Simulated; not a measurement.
# The substitutional impurity Cl_O in B2O3 (Cmc2_1) at charge 0, part 2 of 2

Aim: the structure, spin and electronic states of Cl_O in B2O3 (Cmc2_1) with charge 0. The model is a cell of 80 host atoms with 1 O taken out and 1 Cl put in.

Plane-wave PAW DFT, PBEsol; relaxation and single points of a defect supercell.

So far: The starting structure; Geometry, PBEsol.

### Step 3. Single point

Level of this step: plane-wave PAW DFT, PBEsol; single point of a neutral defect supercell on the structure relaxed with PBEsol.

This run also reports how far each state near the gap is spread, and the spin density at the nuclei.

The input, q0_M1.point/input.yaml:

```yaml
crystal:
  checkpoint: "../q0_M1.relax.run"
  host: checkpoint
basis:
  ecutwfc: 420
  xc_grid: 2
hamiltonian:
  xc: pbesol
kpoints:
  mp_grid: { grid: [1, 1, 1], shift: [0.25, 0.25, 0.25] }
magnetization:
  spin_polarized: true
  initial_magnetization: 1
  spin_locking: { lock_magnetization: hard }
scf:
  occupations: { method: fixed }
  max_iter: 60
output:
  forces: true
  eigenvalues: true
  charged_corrections:
    epsilon: [3.12, 2.97, 3.02]
    static_epsilon: [6.32, 6.24, 6.26]
    defect_position: [0.622559, 0.377441, 0.500093]
  eigenstates: { localisation: true }
  populations: true
  efg: {}
  band_densities: [{ bands: [v1, v1] }, { bands: [c1, c1] }]
  write_density: true
  write_potential: true
  volumetric_format: npy
checkpoint:
  read: "../q0_M1.relax.run"
  write: "../q0_M1.point.run"
  compress: false
  write_wavefunctions: false
  write_every: 100000
```

Command:

```bash
$ dft run input.yaml --threads 2 --pin off --max-ram 3768MiB --backend cpu --events-out ev --progress --plain --runs-dir out
```

Numbers of over 12 decimals in the logs are rounded to 6 here.

The program printed:

```text
[...]
crystal.checkpoint: the structure is that of <dir>, a `relax` run, at its step 15: its result, under pbesol at a charge of 0 e; 80 atoms read, 0 with a starting moment; crystal.structure_sha256 for this input is
[...]
Crystal: 80 atoms, lattice volume = 598.497 Å³
Basis set: ecut = 420 eV, 11727 PW (Γ), exchange–correlation on 128×128×120 points (8 copies of the dense FFT grid, shifted against one another)
Bands: 273, of which v1, the nominal top of the filled ones, is band 193 counted from 1 (192 counted from 0)
Symmetry: 1 space group operations
[...]
k-points: 1
[...]
Stability of the state it starts from, as read at its close in the collinear treatment: not read negative (Ritz values of 1 − χ₀K, real part plus size of imaginary part, from 1.0 to 1.4, by its mixing steps under no symmetry); [...]
Starting moments: Σ|m| = 1 μB on 80 of 80 sites; this step starts from the density that it was given
[...]
SCF iter   1: F=—  HF=-32373.459450 eV  |F-HF|=—  |Δ(HF+E_count)|=         —  Δρ=1.01e-6 (↑1.01e-6 ↓9.98e-7)  dr2=1.41e-8  dr2_m=2.83e-10  M=1.000 μB ∫|m|=1.069 μB  β_m=0.30  ethr=1.16e-11  ⟨swp⟩=4.0  Hψ=1286  notcnv=0
[...]
SCF iter   2: F=-32373.459450 eV  HF=-32373.459450 eV  |F-HF|=2.48e-9  |Δ(HF+E_count)|=  8.88e-10  Δρ=6.68e-7 (↑6.68e-7 ↓6.56e-7)  dr2=6.50e-9  dr2_m=1.60e-10  M=1.000 μB ∫|m|=1.069 μB  ethr=3.66e-12  ⟨swp⟩=6.5  Hψ=2374  notcnv=0
SCF 1 converged in 2 iterations: F = -32373.459450 eV  dr2 = 6.50e-9
[...]
SCF converged after 2 iterations
[...]
Magnetization: 1.0000 μB (193.0000 up, 192.0000 down)
Absolute magnetization: 1.0684 μB (∫|ρ↑−ρ↓|, with the PAW one-centre terms)
[...]
Per-site moments (μB) at R_I (Å): [(0.00149869, 0.568616), (0.000106092, 0.570414), (1.6490852096350567e-5, 0.568472), [... 77 left out ...]
Free energy (F): -32373.459450 eV
[...]
Internal energy: -32373.459450 eV  (E = F + TS)
E sigma→0 (E₀):  -32373.459450 eV
Fermi energy:    12.373725 (↑ 12.373725, ↓ 6.485067) eV
[...]
--- Forces (eV/Å), atoms counted from 1 ---
  atom   1  B      0.00105851     0.00143167    -0.00220296
  atom   2  B     -0.00130393    -0.00014551     0.00089595
  [... 1 atom left out ...]
  atom   4  B     -0.00406116     0.00404361    -0.01263096
  [... 4 atoms left out ...]
  atom   9  O     -0.00514420     0.00100983     0.00040585
  [... 2 atoms left out ...]
  atom  12  B      0.00461701    -0.00786066    -0.01157168
  [... 4 atoms left out ...]
  atom  17  O      0.00899041    -0.00160190    -0.00296817
  [... 30 atoms left out ...]
  atom  48  O      0.00374023     0.00051607    -0.00068383
  atom  49  O     -0.00224862    -0.00176264    -0.00044609
  [... 6 atoms left out ...]
  atom  56  Cl     0.00912999     0.01359717     0.01442443
  [... 11 atoms left out ...]
  atom  68  O      0.00229474    -0.00409173    -0.00016470
  [... 4 atoms left out ...]
  atom  73  B     -0.01142540    -0.01631280    -0.00437153
  [... 6 atoms left out ...]
  atom  80  O      0.00363176     0.00325725    -0.00212689
  max |Σ_I F_I| component: 1.27e-5 eV/Å
--- PAW observables at the nuclei: V_zz in 10²¹ V/m², potentials from the cell's mean, atoms counted from 1 ---
  [... 6 lines on atoms farther from the defect left out ...]
  atom   4  B  V_zz =    -0.997199   η = 0.0386   by run symmetry: allowed
            electrostatic potential = -321.529158 V   contact ρ = 480.824798 e/Å³   contact ρ_s (e/Å³): all electrons +0.000056, valence +0.000258
  [... 8 lines on atoms farther from the defect left out ...]
  atom   9  O  V_zz =   -13.064469   η = 0.0448   by run symmetry: allowed
[...]
atom  12  B  V_zz =    -0.646042   η = 0.2485   by run symmetry: allowed
[...]
atom  17  O  V_zz =   -13.250581   η = 0.0966   by run symmetry: allowed
[...]
atom  48  O  V_zz =   -12.898728   η = 0.0467   by run symmetry: allowed
[...]
atom  49  O  V_zz =   -13.246809   η = 0.0252   by run symmetry: allowed
[...]
atom  56  Cl V_zz =   +17.462832   η = 0.3303   by run symmetry: allowed
[...]
atom  68  O  V_zz =   -13.301460   η = 0.1155   by run symmetry: allowed
[...]
atom  73  B  V_zz =    -2.453728   η = 0.1575   by run symmetry: allowed
[...]
atom  80  O  V_zz =   -13.358411   η = 0.0687   by run symmetry: allowed
[...]
--- Band table (eV) ---
[...]
--- Löwdin populations: 80 sites ---
  site symbol       q [e]    m [muB]
     0      B      2.4283     0.0134
     1      B      2.4081     0.0003
  [... 1 atom left out ...]
     3      B      2.4119     0.0002
  [... 4 atoms left out ...]
     8      O      6.2879    -0.0007
  [... 2 atoms left out ...]
    11      B      2.5636     0.0398
  [... 4 atoms left out ...]
    16      O      6.2922    -0.0004
  [... 30 atoms left out ...]
    47      O      6.2984     0.0020
    48      O      6.2918    -0.0036
  [... 6 atoms left out ...]
    55     Cl      6.8571     0.1239
  [... 11 atoms left out ...]
    67      O      6.2715     0.0102
  [... 4 atoms left out ...]
    72      B      2.7634     0.5931
  [... 6 atoms left out ...]
    79      O      6.2739     0.0151
  spilling = 0.007428 (of n_electrons = 385.000000)
--- Band densities, each state counted as filled ---
  window                                       electrons  max residual (eV)  cut levels
  bands: [v1, v1]                    1.000000 + 1.000000             1.4e-5           0
  bands: [c1, c1]                    1.000000 + 1.000000             1.1e-4           0
```

The job ended after 73 s (2 threads of Arm Neoverse N1, shared host; peak memory 1.7 GiB).

States next to the filling edge at the first k-point, on the run's own zero (eigenstates.tsv). The participation number counts the atoms that a state is spread over, of 80; bands count from 0.

```csv
spin,band,energy (eV),occupation,participation,largest share on,share
down,186,5.801,1.00,24.2,O75,0.08
down,187,5.843,1.00,27.5,O15,0.08
down,188,5.878,1.00,27.9,O76,0.08
down,189,6.040,1.00,16.2,O45,0.16
down,190,6.214,1.00,5.0,Cl56,0.43
down,191,6.485,1.00,5.6,Cl56,0.35
down,192,13.531,0.00,6.7,B73,0.30
down,193,14.610,0.00,16.3,B12,0.17
down,194,14.739,0.00,54.1,B41,0.05
down,195,14.871,0.00,61.7,B41,0.04
down,196,14.892,0.00,62.8,B4,0.04
up,187,5.840,1.00,28.3,O15,0.08
up,188,5.867,1.00,27.0,O76,0.08
up,189,6.007,1.00,19.2,O45,0.15
up,190,6.113,1.00,7.2,Cl56,0.35
up,191,6.359,1.00,6.4,Cl56,0.31
up,192,12.374,1.00,4.4,B73,0.40
up,193,14.399,0.00,12.1,B12,0.19
up,194,14.703,0.00,52.1,B12,0.05
up,195,14.846,0.00,60.4,B41,0.04
up,196,14.870,0.00,63.4,B33,0.03
up,197,14.917,0.00,66.0,B72,0.03
```

Under PBEsol at one point at (¼, ¼, ¼), the highest filled state is spin up, spread over 4 of 80 atoms, and the lowest empty one, 1.16 eV above it, is spin down, spread over 7 of 80 atoms.

Valence electrons by atom (Löwdin), nearest atoms first, with the excess over far atoms of the same element, which can also hold differences between inequivalent host sites (the log counts sites from 0):

```csv
atom,distance from the centre (Å),electrons,excess
Cl56,0.74,6.857,-
B12,1.61,2.564,0.155
B73,1.65,2.763,0.355
O9,2.39,6.288,-0.055
O17,2.44,6.292,-0.051
O68,2.47,6.271,-0.071
O49,2.50,6.292,-0.051
O80,2.58,6.274,-0.069
```

The largest moments in the atoms' spheres: B73 0.17, Cl56 0.09, O80 0.02, B12 0.02, O68 0.02, O69 0.01 μB.

Isotropic hyperfine couplings from the contact spin densities (Fermi contact term with core polarisation, no dipolar part), the largest:

```csv
atom,isotope,distance from the centre (Å),contact spin density (e/Å³),A (MHz)
B73,11B,1.65,2.15,456.1
Cl56,35Cl,0.74,0.922,59.9
B12,11B,1.61,0.239,50.9
O68,17O,2.47,0.505,-45.3
O80,17O,2.58,0.401,-36.0
O69,17O,3.38,0.340,-30.5
O8,17O,3.31,0.214,-19.2
O50,17O,3.78,0.135,-12.1
O48,17O,2.68,0.127,-11.4
B32,11B,3.82,0.0525,11.2
```

Spin density in the ab plane at fractional z = 0.500, through the centre, with atoms of O and B and Cl within 0.45 Å of it.

Values in e/Å³, 13 rows by 16 columns, each cell a mean:
```
 0.00  0.00  0.00  0.00  0.00  0.00  0.00  0.00  0.00  0.00  0.00  0.00  0.00  0.00  0.00  0.00
 0.00  0.00  0.00  0.00  0.00  0.00  0.00  0.00  0.00  0.00  0.00  0.00  0.00  0.00  0.00  0.00
 0.00  0.00  0.00  0.00  0.00  0.00  0.00  0.01  0.02  0.00  0.00  0.00  0.00  0.00  0.00  0.00
 0.00  0.00  0.00  0.00  0.00  0.00  0.00  0.00  0.01  0.00  0.00  0.00  0.00  0.00  0.00  0.00
 0.00  0.00  0.00  0.00  0.00  0.00  0.00  0.00  0.02  0.01  0.02  0.01  0.00  0.00  0.00  0.00
 0.00  0.00  0.00  0.00  0.00  0.00  0.00  0.00  0.02  0.08  0.07  0.03  0.01  0.00  0.00  0.00
 0.00  0.00  0.00  0.00  0.00  0.00  0.00  0.00  0.02  0.14  0.31  0.13  0.00 -0.01  0.00  0.00
 0.00  0.00  0.00  0.00  0.00  0.00  0.00  0.01  0.01  0.01  0.04  0.06  0.01  0.00  0.00  0.00
 0.00  0.00  0.00  0.00  0.00  0.00  0.00  0.01  0.04  0.03  0.01  0.01  0.02  0.00  0.00  0.00
 0.00  0.00  0.00  0.00  0.00  0.00  0.00  0.00  0.01  0.00  0.00  0.01  0.03  0.01  0.00  0.00
 0.01  0.00  0.00  0.00  0.00  0.00  0.00  0.00  0.00  0.00  0.01  0.03  0.00  0.00  0.00  0.00
 0.00  0.00  0.00  0.00  0.00  0.00  0.00  0.00  0.00  0.00  0.00  0.01  0.01  0.00  0.00  0.00
 0.00  0.00  0.00  0.00  0.00  0.00  0.00  0.00  0.00  0.00  0.00  0.00  0.00  0.00  0.00  0.00
```
Columns run along a (9.1 Å), rows up along b (9.1 Å). Atoms in or near the plane, at fractional coordinates: O at (0.04, 0.17), O at (0.33, 0.46), B at (0.49, 0.32), B at (0.16, 0.01), O at (0.13, 0.38), O at (0.04, 0.67), O at (0.33, 0.97), B at (0.49, 0.84), B at (0.16, 0.50), O at (0.12, 0.88), O at (0.51, 0.15), O at (0.83, 0.48), B at (0.00, 0.34), B at (0.66, 0.00) and more.

Valence density in the ab plane at fractional z = 0.500, through the centre, with atoms of O and B and Cl within 0.45 Å of it. It is the smooth field of the valence electrons, not physical close to the nuclei.

Ten even steps from '0' (0.0 e/Å³) to '9' (6.8 e/Å³), each cell a mean:
```
0122111474100011101365200
1365200144200134310145310
1389510011110149720012210
0147610000000137940000000
1112210000001112430000000
1100000000012210000000001
4310000000014420000000001
5630000000004741000000001
2541000000001442000000000
0121000000000111100000000
0011000000000001001111000
0000011331000000101354100
0111111464100000001267310
0255200255200000000024310
1379510012210001110001110
0148720000110112221000000
1112310000000112222100000
2100000000011111222100001
4310000000023200011100002
6620000000026520000000001
2531000000015631000000000
0121000000001331000000000
0011001110000011000000000
0000012441000000001231000
```
Columns run along a (9.1 Å), rows up along b (9.1 Å). Atoms in or near the plane, at fractional coordinates: O at (0.04, 0.17), O at (0.33, 0.46), B at (0.49, 0.32), B at (0.16, 0.01), O at (0.13, 0.38), O at (0.04, 0.67), O at (0.33, 0.97), B at (0.49, 0.84), B at (0.16, 0.50), O at (0.12, 0.88), O at (0.51, 0.15), O at (0.83, 0.48), B at (0.00, 0.34), B at (0.66, 0.00) and more.

Electrostatic potential energy in the ab plane at fractional z = 0.500, through the centre, with atoms of O and B and Cl within 0.45 Å of it. With pseudopotentials it is smooth inside the atoms' cores, unlike the true potential.

Ten even steps from '_' (-43 eV) to '@' (14 eV), each cell a mean:
```
@@##++==..::**::..--##%%@@@@%%++..__====..::**%%@@
##==..::++**##**--::++**####==----==**##--..==####
--==____::##%%@@%%##**::::++::__..++%%%%%%****++::
__----..::##@@@@@@%%##::__..==..__--%%@@@@@@%%++__
..--******%%@@@@@@@@%%**::::**++==++@@@@@@@@@@##==
++++##%%@@@@@@@@@@@@@@%%++++##%%%%@@@@@@@@@@@@@@##
--==##@@@@@@@@@@@@@@@@%%--::++%%@@@@@@@@@@@@@@@@##
::..==%%@@@@@@@@@@@@@@%%--..::##@@@@@@@@@@@@@@@@##
++::--##@@@@@@@@@@@@@@@@##--::++%%@@@@@@@@@@@@@@@@
%%**++**##%%@@@@@@@@@@@@@@%%**++++##%%@@@@@@@@@@@@
@@%%++::--##%%%%@@@@@@@@@@@@%%==__::**##**%%@@@@@@
@@%%**..__--**==++%%@@@@@@@@@@**::__====::--##@@@@
@@%%**==..::++::..--%%@@@@@@@@%%##++**++....==%%%%
##++::::==**##++::::++%%%%@@@@%%%%%%%%%%**----****
--==..__::##%%%%##++++==++%%%%**++##%%@@@@%%##==..
__----..::**@@@@@@%%++____==**--..::**%%@@@@%%++__
..--****++%%@@@@@@@@##::__..**==____::##@@@@@@%%==
++**%%@@@@@@@@@@@@@@%%**----****--..::**@@@@@@@@##
::==##@@@@@@@@@@@@@@@@**==++##%%##++++##@@@@@@@@**
::..==%%@@@@@@@@@@@@@@++..::**%%@@@@%%@@@@@@@@@@**
++::--##@@@@@@@@@@@@@@##::..--%%@@@@@@@@@@@@@@@@@@
%%##++**##%%@@@@@@@@@@@@##====####%%@@@@@@@@@@@@@@
@@%%++..--**%%##%%@@@@@@@@%%##==--**%%%%@@@@@@@@@@
@@%%++____--**----##@@@@@@@@##::__..**++==##@@@@@@
```
Columns run along a (9.1 Å; values clipped at the 3rd and 97th percentile), rows up along b (9.1 Å). Atoms in or near the plane, at fractional coordinates: O at (0.04, 0.17), O at (0.33, 0.46), B at (0.49, 0.32), B at (0.16, 0.01), O at (0.13, 0.38), O at (0.04, 0.67), O at (0.33, 0.97), B at (0.49, 0.84), B at (0.16, 0.50), O at (0.12, 0.88), O at (0.51, 0.15), O at (0.83, 0.48), B at (0.00, 0.34), B at (0.66, 0.00) and more.

From the caveats of place-levels on the PBEsol run of this state at one point at (¼, ¼, ¼), each cut to its opening words:

- charge 0 (1 μB): its displacements don't fall off away from the defect: farther atoms stand 0.028 Å off the host's places

### Step 4. What came out

| Item | Value |
| --- | --- |
| charge | 0 |
| total moment | 1.00 μB, locked in the input |
| energy gained in the first finished relaxation of this state as set up | 9.88 eV, from the randomly displaced start |
| largest displacement from the ideal sites | 0.74 Å |
| neighbours of Cl56 | B 1.80, B 2.16, O 2.44, O 2.55, O 2.60, O 2.75, O 2.75, O 2.79, O 2.80, B 2.80 Å |
| move of Cl56 off its site | 0.74 Å |
| highest filled state at the first k-point | spin up, spread over 4 of 80 atoms |
| lowest empty state at the first k-point | 1.16 eV above it, spin down, spread over 7 of 80 atoms |
| largest contact hyperfine coupling | 456 MHz (11B, B73) |

In words: At charge 0 the cell relaxes by 9.88 eV from its start (a figure that depends in part on that start) in its first finished relaxation; after the last one (PBEsol) atoms stand up to 0.74 Å from the ideal sites; at the first k-point the highest filled state is spread over 4 of 80 atoms and the lowest empty one lies 1.16 eV above it. place-levels (PBEsol) holds charge 0 at 1 μB, and puts (+1/0) at 6.55 eV above the valence top, with a gap of 8.41 eV. The energy fell by 9.881 eV from the randomly displaced start; against the sites as typed, Cl56 ends farthest off, by 0.74 Å, once the mean shift is taken out. Cl56 ends 0.74 Å from where it was put, so the defect's name tells the start alone. Limits: one k-point off the zone centre stands for the whole zone; the images are only 8.3 Å apart; PBEsol makes the gap too small and tends to spread out bound carriers.

[Logs are printed without paths, hosts, clocks, repeated set-up lines and the standing remarks that a program may print on its own settings, such as how far it seeks lower states.]

[Hosts, paths, dates, database ids (printed as entryN), source tags and the programs' standing remarks are cut or masked in the printed files.]

[A defect's name tells the site on which it was built; relaxed atoms can leave that site.]

[For some hosts the program warned that the k-mesh of the response run may be too coarse for force constants and the static dielectric constant; such warnings are not shown here.]
